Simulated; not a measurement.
# CuI (Marshite): converging the high-frequency dielectric constant, part 2 of 2

Aim: ε∞ of CuI (Marshite) over meshes, functionals and two methods.

Linear response on several functionals, plane waves, PAW.

So far. Step 2 (Perturbation theory, PBE, 4×4×4): One over ε∞ averages 0.18, somewhat under the quarter of exact exchange in PBE0. Step 8 (Sum over states, PBE, 4×4×4): The sum gives ε∞ = 6.82 without local fields.

The database entry behind the starting cell differs from later determinations by our own check (about 0.15 % long (mineral sample)), so it need not match the best structure at ambient conditions.

In doubt: masses and optical values from hybrid runs of this build are listed as unsure (step 12), which bears on optical spectra.

**9. Sum over states, PBE, 6×6×6**

Level of this step: independent-particle optics on PBE, plane waves, PAW.

input.yaml

```yaml
crystal:
  lattice:
    - [0.0, 3.0315, 3.0315]
    - [3.0315, 0.0, 3.0315]
    - [3.0315, 3.0315, 0.0]
  atoms:
    - { symbol: Cu, position: [0.25, 0.25, 0.25] }
    - { symbol: I, position: [0.0, 0.0, 0.0] }
kpoints:
  mp_grid: { grid: [6, 6, 6] }
hamiltonian:
  xc: pbe
scf:
  occupations: { method: fixed }
  n_extra_bands: 38
output:
  optics: { e_range: [0, 30], de: 0.1, sigma: 0.2 }
```

Run with:

```
$ dft run input.yaml --threads 3 --pin off --max-ram 92160MiB --backend cuda --events-out ev --progress --plain --runs-dir out --devices 1 --max-vram 13GiB  # rebuilt from the run's record
```

Numbers of over 12 decimals in the logs are rounded to 6 here.

Log:

```text
[...]
GPUs: using 1 of 1 available (devices: 1).
[...]
GPU FFT provider: cuFFT
GPU libraries: cuBLAS 13.8.2, cuFFT 12.4.0, cuSOLVER 12.3.4
Crystal: 2 atoms, lattice volume = 55.719 Å³
Basis set: ecut = 420 eV, 1067 PW (Γ)
Bands: 56, of which v1, the nominal top of the filled ones, is band 18 counted from 1 (17 counted from 0)
Symmetry: 24 space group operations
[...]
--- Band table (eV; the first three rows and the last of 16) ---
  k-point 0: bands = [... 14 lower, 6.3085, 8.1574, 8.1574, 8.1574, 9.2782, 13.0325, 13.0325, 13.0325, ... 34 higher]
  k-point 1: bands = [... 14 lower, 6.2996, 7.2909, 7.9641, 7.9641, 10.2071, 13.0299, 13.3802, 13.3802, ... 34 higher]
  k-point 2: bands = [... 14 lower, 6.3106, 6.6040, 7.6175, 7.6175, 10.3875, 13.6406, 13.6406, 14.5709, ... 34 higher]
  k-point 15: bands = [... 14 lower, 6.2660, 6.3912, 6.5815, 6.8617, 12.0144, 12.0595, 15.2502, 15.3167, ... 34 higher]
[key lines of the parts left out:]
SCF converged after 8 iterations
Free energy (F): -14138.363597 eV
Fermi energy:    8.157440 eV
```

The job ended after 18 s (1 × NVIDIA H100 80GB HBM3 (shared by 6 runs) with 3 threads of AMD EPYC 7R13 (Zen 3), shared host; peak memory 1.2 GiB; 23 s of CPU time).

Numbers from this step:

* ε∞ without local fields (xx, yy, zz): 6.803, 6.803, 6.803
* electrons in the f-sum (xx, yy, zz): 21.63, 21.63, 21.63
* bands in the explicit sum (the static value is completed to all bands): 56

The sum gives ε∞ = 6.80 without local fields.

The ε₂, xx=yy=zz has structure finer than the step of the table below, so its rows give means over 1 eV, whole bins alone (the curve runs from 0 to 30 eV). Peaks (eV: height): 4.4: 9.66, 6.0: 9.72, 6.9: 11.9.

Independent particles, no local fields, Gaussian width 0.2 eV. ε₂, xx=yy=zz against photon energy; means over each step:

photon energy (eV), ε₂, xx=yy=zz and a bar:
```
        1        0.3 #
        2        1.2 ####
        3        3.5 ###########
        4        5.6 ##################
        5        5.6 ##################
        6        8.0 ###########################
        7        9.1 ##############################
        8        3.7 ############
        9        4.0 #############
       10        2.5 ########
       11        1.3 ####
       12        1.2 ####
       13        1.0 ###
       14        0.9 ###
       15        0.8 ##
       16        0.6 ##
       17        0.6 ##
       18        0.5 #
       19        0.4 #
       20        0.4 #
       21        0.3 #
       22        0.3 #
       23        0.2 
       24        0.2 
       25        0.2 
       26        0.1 
       27        0.1 
       28        0.1 
       29        0.2
```

**10. Sum over states, PBE, 10×10×10**

Changes to input.yaml since step 9:

```diff
@@ -9,3 +9,3 @@
 kpoints:
-  mp_grid: { grid: [6, 6, 6] }
+  mp_grid: { grid: [10, 10, 10] }
 hamiltonian:
```

Log:

```text
[...]
GPUs: using 1 of 1 available (devices: 1).
[...]
GPU FFT provider: cuFFT
GPU libraries: cuBLAS 13.8.2, cuFFT 12.4.0, cuSOLVER 12.3.4
Crystal: 2 atoms, lattice volume = 55.719 Å³
Basis set: ecut = 420 eV, 1067 PW (Γ)
Bands: 56, of which v1, the nominal top of the filled ones, is band 18 counted from 1 (17 counted from 0)
Symmetry: 24 space group operations
[...]
--- Band table (eV; the first three rows and the last of 47) ---
  k-point 0: bands = [... 14 lower, 6.3069, 8.1556, 8.1556, 8.1556, 9.2771, 13.0318, 13.0318, 13.0318, ... 34 higher]
  k-point 1: bands = [... 14 lower, 6.3026, 7.6943, 8.0793, 8.0793, 9.7977, 12.9376, 13.1782, 13.1782, ... 34 higher]
  k-point 2: bands = [... 14 lower, 6.2968, 7.1122, 7.8932, 7.8932, 10.3299, 13.2029, 13.4776, 13.4776, ... 34 higher]
  k-point 46: bands = [... 14 lower, 6.2606, 6.3898, 6.5662, 6.8856, 12.3800, 12.4205, 14.6596, 14.8716, ... 34 higher]
[key lines of the parts left out:]
SCF converged after 8 iterations
Free energy (F): -14138.366123 eV
Fermi energy:    8.155575 eV
```

The job ended after 18 s (1 × NVIDIA H100 80GB HBM3 (shared by 6 runs) with 3 threads; peak memory 1.4 GiB; 39 s of CPU time).

Numbers from this step:

```yaml
eps_infinity_without_local_fields_xx_yy_zz: 6.800, 6.800, 6.800
electrons_in_the_f_sum_xx_yy_zz: 21.61, 21.61, 21.61
bands_in_the_explicit_sum_the_static_value_is_completed_to_all_bands: 56
```

The sum gives ε∞ = 6.80 without local fields.

**11. A faulty input**

This step: dielectric response by perturbation theory, PBE, plane waves, PAW.

input.yaml, the sections that differ from step 10:

```yaml
kpoints:
  mp_grid: { grid: [1, 1, 1] }
scf:
  occupations: { method: fixed }
dielectric:
  field_mesh: kpoints
# crystal, hamiltonian: as in step 10
# output: removed
```

Log:

```text
GPUs: using 1 of 1 available (devices: 1).
[...]
GPU FFT provider: cuFFT
GPU libraries: cuBLAS 13.8.2, cuFFT 12.4.0, cuSOLVER 12.3.4
Crystal: 2 atoms, lattice volume = 55.719 Å³
Basis set: ecut = 420 eV, 1067 PW (Γ), exchange–correlation on 60×60×60 points (8 copies of the dense FFT grid, shifted against one another)
Bands: 22, of which v1, the nominal top of the filled ones, is band 18 counted from 1 (17 counted from 0)
Symmetry: 24 space group operations
k-points: 1
[...]
GPU buffer pool allocated for 27000 grid points (all kernels)
[...]
SCF iter   1: F=—  HF=-14128.390510 eV  |F-HF|=—  |Δ(HF+E_count)|=         —  Δρ=6.05e-2  dr2=2.49e0  ethr=1.77e-3  ⟨swp⟩=5.0  Hψ=90  notcnv=0
[...]
SCF iter   9: F=-14127.633892 eV  HF=-14127.633892 eV  |F-HF|=9.09e-12  |Δ(HF+E_count)|=  4.13e-10  Δρ=3.28e-7  dr2=2.25e-11  ethr=1.00e-12  ⟨swp⟩=4.0  Hψ=112  notcnv=0
SCF 1 converged in 9 iterations: F = -14127.633892 eV  dr2 = 2.25e-11
[...]
SCF converged after 9 iterations
Free energy (F): -14127.633892 eV
[...]
Internal energy: -14127.633892 eV  (E = F + TS)
E sigma→0 (E₀):  -14127.633892 eV
Fermi energy:    9.153024 eV
[...]
--- Band table (eV) ---
  k-point 0: bands = [... 14 lower, 6.8052, 9.1530, 9.1530, 9.1530, 9.9123, 13.4959, 13.4959, 13.4959]
[...]
ε∞ (high-frequency dielectric tensor):
        3.237238    -0.000000     0.000000
       -0.000000     3.237238     0.000000
        0.000000     0.000000     3.237238
  Born effective charges Z* (e; rows j = field, columns β = displacement):
    site 0:
         2.81310   -0.00000   -0.00000
         0.00000    2.81310   -0.00000
         0.00000   -0.00000    2.81310
    site 1:
        -2.81310    0.00000    0.00000
         0.00000   -2.81310    0.00000
        -0.00000    0.00000   -2.81310
  Z* charge neutrality: 1.185e-4 e pre-enforcement
[...]
```

Elapsed: 12 s, on 1 × NVIDIA H100 80GB HBM3 (shared by 6 runs) with 3 threads; peak memory 0.92 GiB; 4.9 s of CPU time.

The run ended normally, though the input holds a fault or crude settings.

The fault: perturbation theory at the zone centre alone. One point can't sample the zone of a small cell, so density and response are both far off.

**12. Sum over states, HSE06, 6×6×6**

The independent-particle spectrum shows where the oscillator strength lies, before excitons and local fields.

This step: independent-particle optics on HSE06, plane waves, PAW.

Changes to input.yaml since step 11:

```diff
@@ -9,8 +9,9 @@
 kpoints:
-  mp_grid: { grid: [1, 1, 1] }
+  mp_grid: { grid: [6, 6, 6] }
 hamiltonian:
-  xc: pbe
+  xc: hse06
 scf:
   occupations: { method: fixed }
-dielectric:
-  field_mesh: kpoints
+  n_extra_bands: 20
+output:
+  optics: { e_range: [0, 30], de: 0.1, sigma: 0.2 }
```

Log:

```text
[...]
GPUs: using 1 of 1 available (devices: 1).
[...]
davidson cushion auto → on  (no smearing: the cushion is to keep the highest requested band from converging to the state above it; pin scf.eigensolver.cushion to override)
[...]
GPU FFT provider: cuFFT
GPU libraries: cuBLAS 13.8.2, cuFFT 12.4.0, cuSOLVER 12.3.4
Crystal: 2 atoms, lattice volume = 55.719 Å³
Basis set: ecut = 420 eV, 1067 PW (Γ)
[...]
Fermi energy:    7.175954 eV
[...]
--- Band table (eV; the first three rows and the last of 16) ---
  k-point 0: bands = [... 14 lower, 4.6822, 7.1760, 7.1760, 7.1760, 9.8064, 13.5142, 13.5142, 13.5142, ... 16 higher]
  k-point 1: bands = [... 14 lower, 4.6738, 6.1286, 6.9512, 6.9512, 10.7238, 13.4850, 13.8842, 13.8842, ... 16 higher]
  k-point 2: bands = [... 14 lower, 4.6827, 5.0830, 6.5405, 6.5405, 10.9082, 14.1175, 14.1175, 15.0782, ... 16 higher]
  k-point 15: bands = [... 14 lower, 4.7412, 4.7960, 5.0193, 5.4424, 12.2815, 12.6021, 15.8333, 15.8516, ... 16 higher]
[key lines of the parts left out:]
Free energy (F): -14142.449161 eV
```

Wall time 21 s (1 × NVIDIA H100 80GB HBM3 (shared by 6 runs) with 3 threads); peak memory 1.3 GiB; 24 s of CPU time.

This step gave:

```
ε∞ without local fields (xx, yy, zz)                                   : 4.902, 4.902, 4.902
electrons in the f-sum (xx, yy, zz)                                    : 15.80, 15.80, 15.80
bands in the explicit sum (the static value is completed to all bands) : 38
```

The sum gives ε∞ = 4.90 without local fields.

**13. The values together**

Times are wall times on 1 × NVIDIA H100 80GB HBM3 (shared by 6 runs) with 3 threads of AMD EPYC 7R13 (Zen 3), shared host, good to a factor of about two.

| run | ε∞, low | middle | high | mean | time |
| --- | --- | --- | --- | --- | --- |
| perturbation theory, PBE, 4×4×4 | 5.68 | 5.68 | 5.68 | 5.68 | 8 s |
| perturbation theory, PBE, 8×8×8 | 6.29 | 6.29 | 6.29 | 6.29 | 18 s |
| perturbation theory, PBE, 10×10×10 | 6.34 | 6.34 | 6.34 | 6.34 | 25 s |
| perturbation theory, LDA, 6×6×6 (response on 512 points) | 6.68 | 6.68 | 6.68 | 6.68 | 38 s |
| perturbation theory, r2SCAN, 6×6×6 (response on 216 points) | 5.64 | 5.64 | 5.64 | 5.64 | 40 s |
| perturbation theory, PBE, 6×6×6 (response on 216 points) | 6.38 | 6.38 | 6.38 | 6.38 | 29 s |
| sum over states, PBE, 4×4×4 | 6.82 | 6.82 | 6.82 | 6.82 | 13 s |
| sum over states, PBE, 6×6×6 | 6.80 | 6.80 | 6.80 | 6.80 | 18 s |
| sum over states, PBE, 10×10×10 | 6.80 | 6.80 | 6.80 | 6.80 | 18 s |
| perturbation theory, PBE, 1×1×1 (perturbation theory at the zone centre alone) | 3.24 | 3.24 | 3.24 | 3.24 | 12 s |
| sum over states, HSE06, 6×6×6 | 4.90 | 4.90 | 4.90 | 4.90 | 21 s |

**14. Outcome**

```
perturbation theory, PBE, 10×10×10                          : 6.34, 6.34, 6.34
sum over states, PBE, 10×10×10                              : 6.80, 6.80, 6.80
perturbation theory, LDA, 6×6×6 (response on 512 points)    : 6.68, 6.68, 6.68
perturbation theory, r2SCAN, 6×6×6 (response on 216 points) : 5.64, 5.64, 5.64
perturbation theory, PBE, 6×6×6 (response on 216 points)    : 6.38, 6.38, 6.38
sum over states, HSE06, 6×6×6                               : 4.90, 4.90, 4.90
```

By perturbation theory the mean goes from 5.68 on 4×4×4 to 6.34 on 10×10×10; the last step moves it by 0.9 %. By sum over states the mean goes from 6.82 on 4×4×4 to 6.80 on 10×10×10; the last step moves it by 0.0 %. The program integrates within each cell of the mesh, so this is no plain sum over the typed points. On 6×6×6 the functionals give 6.68 (LDA), 5.64 (r2SCAN) and 6.38 (PBE). The sum over HSE06 states gives 4.90; its wider gap lowers the response. Faulty inputs that left ε∞ within 3 % of the sound run are not shown: four empty bands in the optics, optics on a mesh far too coarse and cutoff far too low. Perturbation theory holds local fields and the xc kernel, the sum over states neither; ions are clamped in both. The runs have no spin polarisation. For a closed low-spin shell that is the natural state; where a d or f shell is open it is a constraint, and the gap is then not the crystal's own.

[Paths, hosts, dates, memory and timing lines, banners, echoed tables and standing remarks are left out of the program output.]

[Logs are printed without paths, hosts, clocks, repeated set-up lines and the standing remarks that a program may print on its own settings, such as how far it seeks lower states.]

[Runs of the session that timed out or met a known fault of the program may be left out.]

[Cells called generated may have been cut or substituted from an entry of the Crystallography Open Database or the Materials Project.]

[Hosts, paths, dates, database ids (printed as entryN), source tags and the programs' standing remarks are cut or masked in the printed files.]
